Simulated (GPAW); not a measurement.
# CdSe: plasmons and their dispersion

What would EELS show for CdSe at finite q?

Program: GPAW 26.7.0. Level of theory: DFT, PBE, plane-wave PAW (GPAW data sets), scalar-relativistic, RPA, finite momentum transfer. Results are calculated unless marked as measured.

## 1. Starting point

The structure is cubic, space group F-43m (No. 216). Conventional cell: a = 6.141 Å, b = 6.141 Å, c = 6.141 Å, α = 90.00°, β = 90.00°, γ = 90.00°. Nearest to Cd lie 4 Se at 2.66 Å. Nearest to Se lie 4 Cd at 2.66 Å. Farther neighbours and most contacts between anions are not listed.

## 2. Ground state

First the ground state: is it a metal or has it a gap?

This step: DFT, PBE, plane-wave PAW (GPAW data sets), scalar-relativistic, ground state (GPAW 26.7.0).

gs.py reads:

```python
from ase import Atoms
from ase.dft.bandgap import bandgap
from gpaw import GPAW, PW, FermiDirac

atoms = Atoms(['Cd', 'Se'],
              cell=[[0.000000000000, 3.070271198600, 3.070271198600],
                    [3.070271198600, 0.000000000000, 3.070271198600],
                    [3.070271198600, 3.070271198600, 0.000000000000]],
              scaled_positions=[[0.000000000000, 0.000000000000, 0.000000000000],
                                [0.250000000000, 0.250000000000, 0.250000000000]],
              pbc=[True, True, True])
atoms.calc = GPAW(mode=PW(500), xc='PBE', kpts={'size': (6, 6, 6), 'gamma': True},
                  occupations=FermiDirac(0.05), maxiter=150, txt='gs.txt')
print('energy (eV)', atoms.get_potential_energy())
print('Fermi level (eV)', atoms.calc.get_fermi_level())
print('valence electrons', atoms.calc.get_number_of_electrons())
print('gap (eV)', bandgap(atoms.calc, output=None)[0])
print('direct gap (eV)', bandgap(atoms.calc, direct=True, output=None)[0])
atoms.calc.write('gs.gpw')
```

Started as:

```bash
$ OMP_NUM_THREADS=1 python gs.py
```

Numbers of over 12 decimals in the logs are rounded to 6 here.

What it wrote:

```text
__  _  _
 | _ |_)|_||  |
 |__||  | ||/\| - 26.7.0

Versions:
  Python: 3.12.14
  ASE:    3.29.0
  Numpy:  2.5.5
  Scipy:  1.18.1
  Libxc:  7.0.0

Input parameters:
  mode=PW(ecut=500.0),
  kpts=MonkhorstPack(size=(6, 6, 6), gamma=True),
  maxiter=150,
  occupations=Occupations(name='fermi-dirac', width=0.05, fixmagmom=False),
  xc=XC(name='PBE')

Diagonalizing LCAO Hamiltonian
Converting LCAO to pw mode

            Se
[...]
|          1 |        -4.465 |     2.000 |
|          2 |        -4.465 |     2.000 |
[...]
|         11 |         9.246 |     0.000 |
|         12 |         9.246 |     0.000 |

Gap: 0.543 eV
Transition (v -> c):
  (s=0, k=0, n=8, [0.00, 0.00, 0.00]) -> (s=0, k=0, n=9, [0.00, 0.00, 0.00])
No difference between direct/indirect transitions

--- standard output ---
energy (eV) -5.676399
Fermi level (eV) 3.638437
valence electrons 18.0
gap (eV) 0.542976
direct gap (eV) 0.542976
[key lines of the parts left out:]
Converged in 8 steps
Free energy:      -5.676423
dipole moment: (-23.398415, -23.398415, -23.398415)  # |e|*Ang
```

Wall time 5.4 s (1 thread of Intel Xeon Platinum 8488C (Sapphire Rapids), shared host); peak memory 0.15 GiB.

This step gave:

| Property | Result |
| --- | --- |
| energy | -5.676 eV |
| Fermi energy | 3.638 eV |
| gap on the k-mesh | 0.5430 eV |
| direct gap on the mesh | 0.5430 eV |
| electrons | 18 |

There is a gap, 0.54 eV on this mesh (points off the mesh can give less).

## 3. Bands for the response

At the fixed density, many empty bands are solved on the mesh of the response, since the spectrum sums over them.

This step: DFT, PBE, plane-wave PAW (GPAW data sets), scalar-relativistic, bands at fixed density (GPAW 26.7.0).

nscf.py reads:

```python
from ase.dft.bandgap import bandgap
from gpaw import GPAW, FermiDirac

calc = GPAW('gs.gpw').fixed_density(kpts={'size': (10, 10, 10), 'gamma': True}, nbands=43, convergence={'bands': 37},
                                    occupations=FermiDirac(0.001), txt='nscf.txt')
print('gap (eV)', bandgap(calc, output=None)[0])
print('direct gap (eV)', bandgap(calc, direct=True, output=None)[0])
print('top band over the Fermi level (eV)', min(calc.get_eigenvalues(kpt=k)[36] for k in range(len(calc.get_ibz_k_points()))) - calc.get_fermi_level())
calc.write('full.gpw', mode='all')
```

Started as:

```bash
$ OMP_NUM_THREADS=1 python nscf.py
```

What it wrote:

```text
Diagonalizing LCAO Hamiltonian
Converting LCAO to pw mode
convergence criteria:
- Maximum integral of absolute [eigenst]ate change: 4e-08 eV^2 / valence electron
maximum number of iterations: 150

SCF iterations
|iter     |      energy | eigst |  dens |
|iter:   1||             | +3.62 |       |
|iter:   2||             | +2.15 |       |
|iter:   3||             | +1.16 |       |
[...]
|iter:  14||             | -6.60 |       |
|iter:  15||             | -7.10 |       |
|iter:  16||             | -7.61c|       |
SCF steps: 16
  __  _  _
 | _ |_)|_||  |
 |__||  | ||/\| - 26.7.0

Versions:
  Python: 3.12.14
  ASE:    3.29.0
  Numpy:  2.5.5
  Scipy:  1.18.1
  Libxc:  7.0.0

Input parameters:
  mode=PW(ecut=500.0),
  convergence={'bands': 37},
  gpts=array([24, 24, 24]),
  kpts=MonkhorstPack(size=(10, 10, 10), gamma=True),
  maxiter=150,
  nbands=43,
  occupations=Occupations(name='fermi-dirac', width=0.001, fixmagmom=False),
  parallel={},
  xc=XC(name='PBE')

--- standard output ---
gap (eV) 0.542976
direct gap (eV) 0.542976
top band over the Fermi level (eV) 30.907887
```

It took 62 s on 1 thread; peak memory 0.21 GiB.

## 4. Loss at finite momentum

The inverse dielectric function at finite momentum is what electrons and inelastic X-rays measure.

This step: DFT, PBE, plane-wave PAW (GPAW data sets), scalar-relativistic, RPA, finite momentum transfer (GPAW 26.7.0).

eels.py reads:

```python
import numpy as np
from gpaw.response.df import DielectricFunction

df = DielectricFunction('full.gpw', frequencies={'type': 'nonlinear', 'domega0': 0.03, 'omega2': 8},
                        ecut=50,
                        eta=0.15,
                        nbands=37,
                        txt='df.txt')
for i, q_c in enumerate([[0.1000000000, 0.0000000000, 0.0000000000], [0.2000000000, 0.0000000000, 0.0000000000], [0.3000000000, 0.0000000000, 0.0000000000], [0.4000000000, 0.0000000000, 0.0000000000]]):
    df.get_eels_spectrum(xc='RPA', q_c=np.array(q_c), filename=f'eels_{i}.csv')
```

Started as:

```bash
$ OMP_NUM_THREADS=1 python eels.py
```

What it wrote:

```text
Using integrator: PointIntegrator
NonLinearFrequencyDescriptor(from 0.000 to 46.548 eV, 456 points)
Nonperiodic BCs:  [False False False]
Using integrator: PointIntegrator
NonLinearFrequencyDescriptor(from 0.000 to 46.548 eV, 456 points)
Nonperiodic BCs:  [False False False]

Calculating chi0 body with:
    Ground state adapter containing:
    Number of spins: 1
    Number of kpoints: 1000
    Number of irreducible kpoints: 47
    Number of completely occupied states: 9
    Number of partially occupied states: 9

    Linear response parametrization:
    q_c: [0.1, 0.0, 0.0]
    Number of frequency points: 456
    Planewave cutoff: 50.0
    Number of bands: 37
    Number of planewaves: 58
    Broadening (eta): 0.15

Integrating chi0 body.

Symmetries of q_c:
    Direct symmetries (Uq -> q): 6
    Indirect symmetries (TUq -> q): 0
In total 6 allowed symmetries.

220 groups of equivalent kpoints. 78.0% reduction.

Integral kind: spectral function
```

Run time: 87 s. Hardware: 1 thread; peak memory 0.3 GiB.

Read-outs, printed or worked out from the files:

- centre of weight of the strongest loss peak in the window: 15.19 eV

The loss function −Im 1/ε(q,E) has structure finer than the step of the table below, so its rows give means over 1 eV, whole bins alone (the curve runs from 0 to 30.9 eV). Peaks (eV: height): q = 0.18 Å⁻¹ 12.8: 1.27, 15.2: 1.39, 17.2: 1.15, 21.1: 0.832; q = 0.35 Å⁻¹ 12.6: 1.13, 15.3: 1.23, 20.8: 0.845; q = 0.53 Å⁻¹ 12.1: 1.02, 17.7: 1.15; q = 0.71 Å⁻¹ 12.0: 0.807, 16.4: 1.09, 17.8: 1.18.

The momentum lies along (-0.58, 0.58, 0.58); shown as far as the bands summed reach, 31 eV; sum at mesh points, not converged in k. The loss function −Im 1/ε(q,E) by energy loss; means over each step:

| energy loss (eV) | q = 0.18 Å⁻¹ | q = 0.35 Å⁻¹ | q = 0.53 Å⁻¹ | q = 0.71 Å⁻¹ |
| --- | --- | --- | --- | --- |
| 1 | 0.0105 | 0.00302 | 0.00183 | 0.00135 |
| 2 | 0.0408 | 0.0200 | 0.00779 | 0.00445 |
| 3 | 0.0604 | 0.0461 | 0.0222 | 0.0111 |
| 4 | 0.111 | 0.0897 | 0.0582 | 0.0310 |
| 5 | 0.116 | 0.125 | 0.117 | 0.0809 |
| 6 | 0.190 | 0.164 | 0.149 | 0.148 |
| 7 | 0.198 | 0.201 | 0.196 | 0.166 |
| 8 | 0.234 | 0.223 | 0.203 | 0.203 |
| 9 | 0.423 | 0.384 | 0.331 | 0.264 |
| 10 | 0.651 | 0.616 | 0.519 | 0.398 |
| 11 | 0.747 | 0.651 | 0.590 | 0.553 |
| 12 | 0.994 | 0.947 | 0.863 | 0.703 |
| 13 | 1.20 | 1.07 | 0.869 | 0.671 |
| 14 | 1.05 | 0.946 | 0.778 | 0.621 |
| 15 | 1.30 | 1.17 | 0.996 | 0.801 |
| 16 | 1.14 | 1.14 | 1.10 | 0.997 |
| 17 | 1.04 | 1.06 | 1.06 | 1.00 |
| 18 | 0.957 | 0.997 | 1.07 | 1.09 |
| 19 | 0.711 | 0.777 | 0.836 | 0.865 |
| 20 | 0.748 | 0.738 | 0.752 | 0.792 |
| 21 | 0.809 | 0.819 | 0.822 | 0.807 |
| 22 | 0.690 | 0.709 | 0.734 | 0.767 |
| 23 | 0.636 | 0.666 | 0.684 | 0.705 |
| 24 | 0.652 | 0.663 | 0.666 | 0.679 |
| 25 | 0.595 | 0.580 | 0.590 | 0.624 |
| 26 | 0.498 | 0.481 | 0.485 | 0.504 |
| 27 | 0.442 | 0.430 | 0.431 | 0.444 |
| 28 | 0.457 | 0.444 | 0.444 | 0.457 |
| 29 | 0.459 | 0.445 | 0.434 | 0.431 |
| 30 | 0.451 | 0.447 | 0.434 | 0.423 |

## 5. Results

| Property | Result |
| --- | --- |
| centre of weight of the strongest loss peak in the window (loss at finite momentum, q = 0.18 per Å) | 15.2 eV |

**Reading.** At q = 0.18 Å⁻¹ the loss function has distinct maxima near 12.7 eV, 13.3 eV, 15.3 eV and 17.2 eV. Loss at finite momentum: the centre of weight of the main loss peak, taken over the points above half height, moves from 15.2 eV at q = 0.18 Å⁻¹ to 18.1 eV at 0.71 Å⁻¹. Heights and fine structure depend on the k-mesh and the broadening typed. The window ends at 31 eV, and stronger loss can lie above it. Excitons are missing, and the PBE gap sets the onset of loss too low as a rule.

[Machine, clock and banner lines and Python warnings are left out of the logs.]

[Logs are printed without paths, hosts, clocks, repeated set-up lines and the standing remarks that a program may print on its own settings, such as how far it seeks lower states.]

[Hosts, paths, dates, database ids (printed as entryN), source tags and the programs' standing remarks are cut or masked in the printed files.]
